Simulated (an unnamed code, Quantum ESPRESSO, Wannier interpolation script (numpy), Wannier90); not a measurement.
# Au: Hall conductivities by two programs, part 2 of 2

Aim: run one cell of Au through two programs and see how far the Hall conductivities agree.

unnamed code, and Quantum ESPRESSO with Wannier90; PBEsol, plane waves, spinors with spin–orbit coupling; Wannier interpolation.

So far, spin Hall conductivity: step 4 (sums over the zone) 378.

The database entry behind the starting cell differs from later determinations by our own check (0.1 to 0.3 % short, probably kX units), so it need not match the best structure at ambient conditions.

## Step 8: Wannier90

Level of this step: PBEsol plane-wave DFT on spinors with spin-orbit coupling, PseudoDojo norm-conserving fully relativistic potentials; Wannier functions (Wannier90).

The subspace is chosen for smoothness across the zone with the frozen states kept; with no localisation steps the functions are the projections of the trial orbitals on that subspace.

File w.win:

```
num_wann = 18
num_bands = 38
exclude_bands = 1-8
dis_win_max = 57.84
dis_froz_max = 23.7
dis_num_iter = 40
dis_conv_tol = 1e-7
dis_mix_ratio = 0.8
num_iter = 0
conv_tol = 1e-6
conv_window = 4
num_print_cycles = 50
guiding_centres = true
spinors = true
spn_formatted = true
write_u_matrices = true
begin projections
f=0.000000,0.000000,0.000000:s;p;d
end projections
begin unit_cell_cart
ang
 0.00000000 2.03500000 2.03500000
 2.03500000 0.00000000 2.03500000
 2.03500000 2.03500000 0.00000000
end unit_cell_cart
begin atoms_frac
Au 0.00000000 0.00000000 0.00000000
end atoms_frac
mp_grid = 6 6 6
begin kpoints
 0.0000000000 0.0000000000 0.0000000000
 0.0000000000 0.0000000000 0.1666666667
 0.0000000000 0.0000000000 0.3333333333
 ... (the rest of the uniform mesh)
end kpoints
```

Run with:

```console
$ OMP_NUM_THREADS=1 mpirun -n 2 wannier90.x w > wannier90.out
```

The log of the run:

```text
[excerpt: banners, tables of k-points and intermediate centres left out]
                                    SYSTEM
                                    ------
                              Lattice Vectors (Ang)
                    a_1     0.000000   2.035000   2.035000
                    a_2     2.035000   0.000000   2.035000
                    a_3     2.035000   2.035000   0.000000
                   Unit Cell Volume:      16.85479  (Ang^3)
                        Reciprocal-Space Vectors (Ang^-1)
                    b_1    -1.543780   1.543780   1.543780
[...]
 All done: wannier90 exiting
```

Hardware: 2 MPI ranks of Intel Xeon 6975P-C (Granite Rapids), shared host.

Wannier90's subspace iteration was stopped at its cap, which is common practice; the check of the interpolation is the first test of the model.

Read from the output:

| Quantity | Value |
| --- | --- |
| gauge-invariant spread | 14.01 Å² |
| diagonal spread | 0.001137 Å² |
| off-diagonal spread | 10.17 Å² |
| total spread | 24.18 Å² |

Interpolated by postw90 (geninterp) along a path through the zone, the model misses the run's bands near the Fermi energy by 15 meV r.m.s. (45 meV at most).

## Step 9: Berry-phase sums

The same sums are made on Wannier90's model.

A script takes Wannier90's subspace and gauge as they are, with no iterations of its own, and reads the exact spin matrices. Pairs of states closer than 0.02 eV are damped in the spin and orbital sums (the key broadening serves the optics alone). Meshes are rounded to multiples of the Wannier mesh, and the results are averaged over the point group, which imposes its zeros and equalities. 

File berry.in:

```
seed = w
model = wannier90
reduce_mesh = true
fermi_energy = 20.70484
temperature = 300
threads = 2
electrons = 11
meshes = 42 42 42  90 90 90  132 132 132
outer_window = 10.58 57.84
frozen_window = 10.58 23.7
broadening = 0.05
```

Run with:

```console
$ python berry.py berry.in
```

The log of the run:

```text
Wannier interpolation of Berry-phase quantities

 bands 38, functions 18, k-points 216 (6 6 6), neighbours 8
 states in the outer window: 32 to 36; frozen: 10 to 12
 subspace: Omega_I = 14.0070 A^2 [...]; least singular value of the projections 1.68e-01; [...]; share on the trial orbitals 0.9959
 total spread 24.1802 A^2
   n      centre (A)                     spread (A^2)
   1    0.0000    0.0000    0.0000     1.8627
   2    0.0000    0.0000    0.0000     1.8627
   3    0.0000    0.0000    0.0000     2.0961
   4    0.0000    0.0000    0.0000     2.0961
   5    0.0000    0.0000    0.0000     2.0962
   6    0.0000    0.0000    0.0000     2.0962
[...]
sums are averaged over 96 operations of the point group (48 with time reversal)
 Fermi level of the model for 11 electrons at 300 K: 20.9038 eV (+199 meV from the typed one)
 model ready after 6 s

 anomalous Hall conductivity at the Fermi level (S/cm)
   mesh            T = 0: yz          zx          xy    |  T: yz          zx          xy       seconds   points summed
   42   42   42          0.0         0.0         0.0  |         0.0         0.0         0.0      30.4     74088
   90   90   90          0.0         0.0         0.0  |         0.0         0.0         0.0      13.5     25920
  132  132  132          0.0         0.0         0.0  |         0.0         0.0         0.0      27.2     70848
 mesh 42 42 42: spin Hall z:xy x:yz y:zx     373.3     373.3     373.3; orbital    -803.5    -803.5    -803.5; Nernst   0.000   0.000   0.000
 mesh 90 90 90: spin Hall z:xy x:yz y:zx     373.1     373.1     373.1; orbital    -803.2    -803.2    -803.2; Nernst   0.000   0.000   0.000
 mesh 132 132 132: spin Hall z:xy x:yz y:zx     373.0     373.0     373.0; orbital    -803.4    -803.4    -803.4; Nernst   0.000   0.000   0.000
 largest part removed by the averaging on the shifted mesh 42 42 42 (noise of model and mesh): ahc 0, shc 0, ohc 1

 at the Fermi level, T = 300 K: states below 11.000, density of states 0.299 /eV a cell
[...]
plasma energies xx yy zz (eV):    8.681    8.681    8.681
[...]
spin Hall conductivity ((hbar/e) S/cm); rows current, columns field
   x         0.0        0.0        0.0
             0.0        0.0      373.0
             0.0     -373.0        0.0
   y         0.0        0.0     -373.0
             0.0        0.0        0.0
           373.0        0.0        0.0
   z         0.0      373.0        0.0
          -373.0        0.0        0.0
             0.0        0.0        0.0
 orbital (atom-centred) Hall conductivity ((hbar/e) S/cm); rows current, columns field
   x         0.0        0.0        0.0
             0.0        0.0     -803.4
             0.0      803.4        0.0
   y         0.0        0.0      803.4
             0.0        0.0        0.0
          -803.4        0.0        0.0
   z         0.0     -803.4        0.0
           803.4        0.0        0.0
             0.0        0.0        0.0
[...]
done after 77 s
```

Run time: 78 s. Hardware: 2 threads; peak memory 0.26 GiB.

Counting electrons on the dense mesh moves the Fermi energy by +199 meV from the typed one; the mesh and smearing of the self-consistent run and the miss of the model all enter. All sums of the script use the moved value.

The model follows the run's bands within 1.5 eV of the Fermi energy to 15 meV r.m.s. and 45 meV at worst, inside the 50 and 400 meV that were set as limits.

On the meshes from coarse to fine the spin Hall component z:xy at 300 K reads 373, 373 and 373 (hbar/e) S/cm. The last step changes it by under 1 %, so at the Fermi energy the sum has settled for this model.

## Step 10: Side by side

Potentials: PAW in the unnamed code, norm-conserving in Quantum ESPRESSO. Cutoffs 420 and 884.4 eV, self-consistent meshes 9×9×9 and 9×9×9, smearing 0.05 and 0.05 eV.

```
                                              quantity  unnamed  Quantum ESPRESSO
                spin Hall conductivity ((hbar/e) S/cm)      378               373
miss along the path near the Fermi energy, r.m.s. (eV)  0.02389            0.0154
```

The runs together, line z:xy. Table of spin Hall conductivity, z:xy by shift of the Fermi energy, zero at the neutral filling; values in (hbar/e) S/cm:

```
shift of the Fermi energy (eV)  unnamed  Quantum ESPRESSO
                         -1.50    1343              1330
                         -1.35    1082              1070
                         -1.20     904               894
                         -1.05     776               766
                         -0.95     711               703
                         -0.80     631               623
                         -0.65     564               557
                         -0.50     509               502
                         -0.35     462               456
                         -0.20     422               417
                         -0.05     388               383
                          0.00     378               373
                          0.05     368               364
                          0.20     342               338
                          0.35     320               315
                          0.50     300               296
                          0.65     283               280
                          0.80     269               266
                          0.95     256               253
                          1.05     249               246
                          1.20     239               237
                          1.35     232               230
                          1.50     226               224
```

## Step 11: By hand

The volume an atom is 16.85 Å³, and its cube root, d = 2.56 Å, serves as a length scale. One conductance quantum over that length gives (e²/h)/d = 3.874×10⁻⁵ S / 2.56×10⁻⁸ cm = 1513 S/cm. The computed 373 (ħ/e) × S/cm is 0.25 of that. For a sample with a resistivity of 50 μΩ cm (σ = 2×10⁴ S/cm, a value assumed for the example) the spin Hall angle, θ = (2e/ħ) σ_s/σ, would be 2 × 373/20000 = 3.7 %; authors who leave out the factor 2 quote half of that.

## Step 12: Results

| Item | Value |
| --- | --- |
| spin Hall conductivity, the unnamed code | 378 (hbar/e) S/cm |
| spin Hall conductivity, Quantum ESPRESSO | 373 (hbar/e) S/cm |

What this shows: The spin Hall conductivities, 378 and 373, differ by 1.3 % of the larger. Along the transition series the intrinsic spin Hall conductivity tends to be negative up to about seven s and d electrons an atom and positive beyond, following the sign of L·S. This crystal has 11, and its sign follows the trend. Over the scan the two curves (z:xy) lie furthest apart at a shift of -1.50 eV (1343 against 1330), which is 0.92 % of the larger curve's peak. Both models are summed by one script on like meshes, so this tests the states and the Wannier functions, not the sum. The spin operators differ too: projected for the unnamed code, exact for Quantum ESPRESSO. postw90, at 0 K, on coarse meshes and at the typed Fermi energy (-199 meV from the one used above), gives a spin Hall component z:xy of 324 on 24×24×24; sums at 0 K on such meshes scatter, so these are rough checks. The orbital Hall values in the logs, 220 and -803, rest on different operators (the key l_leaves_out is set in one alone) and can't be compared. Only the intrinsic part is computed; wherever there are carriers, scattering adds side-jump and skew parts of either sign.

[Logs and program files are shortened in this print: banners, set-up blocks, solver, clock and traceback lines can be left out without a mark of their own.]

[Logs are printed without paths, hosts, clocks, repeated set-up lines and the standing remarks that a program may print on its own settings, such as how far it seeks lower states.]

[Hosts, paths, dates, database ids (printed as entryN), source tags and the programs' standing remarks are cut or masked in the printed files.]

[Where a cell is said to come from a database of computed structures, the database is the Materials Project.]

[Lattice constants of own cells that a recipe calls measured were typed without a cited source.]

[This study's Quantum ESPRESSO runs used version 7.5.]
